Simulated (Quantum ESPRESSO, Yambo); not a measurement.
A series of runs on MgH2 (P4_2/mnm).

```
Mg H
1.0
     4.51680    0.00000    0.00000
     0.00000    4.51680    0.00000
     0.00000    0.00000    3.02050
Mg H
2 4
Direct
  0.00000 0.00000 0.00000
  0.50000 0.50000 0.50000
  0.30600 0.30600 0.00000
  0.19400 0.80600 0.50000
  0.69400 0.69400 0.00000
  0.80600 0.19400 0.50000
```

The cell and positions come from the Crystallography Open Database and are kept as given unless a step says otherwise.

G0W0 on PBE (4×4×4 mesh, Godby-Needs plasmon pole) with the bands raised and the other setting held. Program: Yambo 5.3.0.

| run | 1000 / bands | G0W0 gap (eV) |
| --- | --- | --- |
| 407 bands, screening to 163.3 eV | 2.457 | 5.973 |
| 295 bands, screening to 163.3 eV | 3.39 | 5.972 |
| 195 bands, screening to 163.3 eV | 5.128 | 5.961 |
| 61 bands, screening to 163.3 eV | 16.39 | 5.862 |
| 34 bands, screening to 163.3 eV | 29.41 | 5.834 |

**Question.** Fit the values against 1000 / bands by a straight line and predict the withheld run, 112 bands, screening to 163.3 eV (1000 / bands = 8.929). How good is the prediction?

Least squares: the means are x = 11.36 and y = 5.920 eV; Σ(x − x̄)(y − ȳ) = -2.997 and Σ(x − x̄)² = 532.8, so the slope is -0.005625.

G0W0: 5.984 −0.00562 x eV, with an r.m.s. residual of 0.016 eV. It predicts 5.934 eV; the run gave 5.915 eV, a miss of −0.019 eV, 14 % of the range of the series. The form holds roughly.

An intercept here is a limit in this one setting alone. Bands and cutoff are coupled, so one setting never gives the basis limit.

Limits: not at the basis limit; coarse k mesh.

Wall times in the study that this comes from, which may hold more runs than are used here (PBE, MgH2, 6 atoms, cutoff 76 Ry), on shared hosts:

| program | run | k-mesh | bands | hardware | wall time |
| --- | --- | --- | --- | --- | --- |
| Quantum ESPRESSO's pw.x | SCF | 4×4×6 | – | 8 MPI ranks of AMD EPYC 7R43 (Zen 3) | 5.7 s |
| Quantum ESPRESSO's pw.x | states at fixed density | 4×4×4 | 407 | 8 MPI ranks of AMD EPYC 7R43 (Zen 3) | 88 s |

Each time is that of one step. Some steps read the files of earlier runs, which need not all be listed here.

[Paths, hosts, dates, memory and timing lines, banners, echoed tables and standing remarks are left out of the program output.]

[Logs are printed without paths, hosts, clocks, repeated set-up lines and the standing remarks that a program may print on its own settings, such as how far it seeks lower states.]

[Runs of the session that timed out or met a known fault of the program may be left out.]

[Hosts, paths, dates, database ids (printed as entryN), source tags and the programs' standing remarks are cut or masked in the printed files.]

[This study's Quantum ESPRESSO runs used version 7.5.]
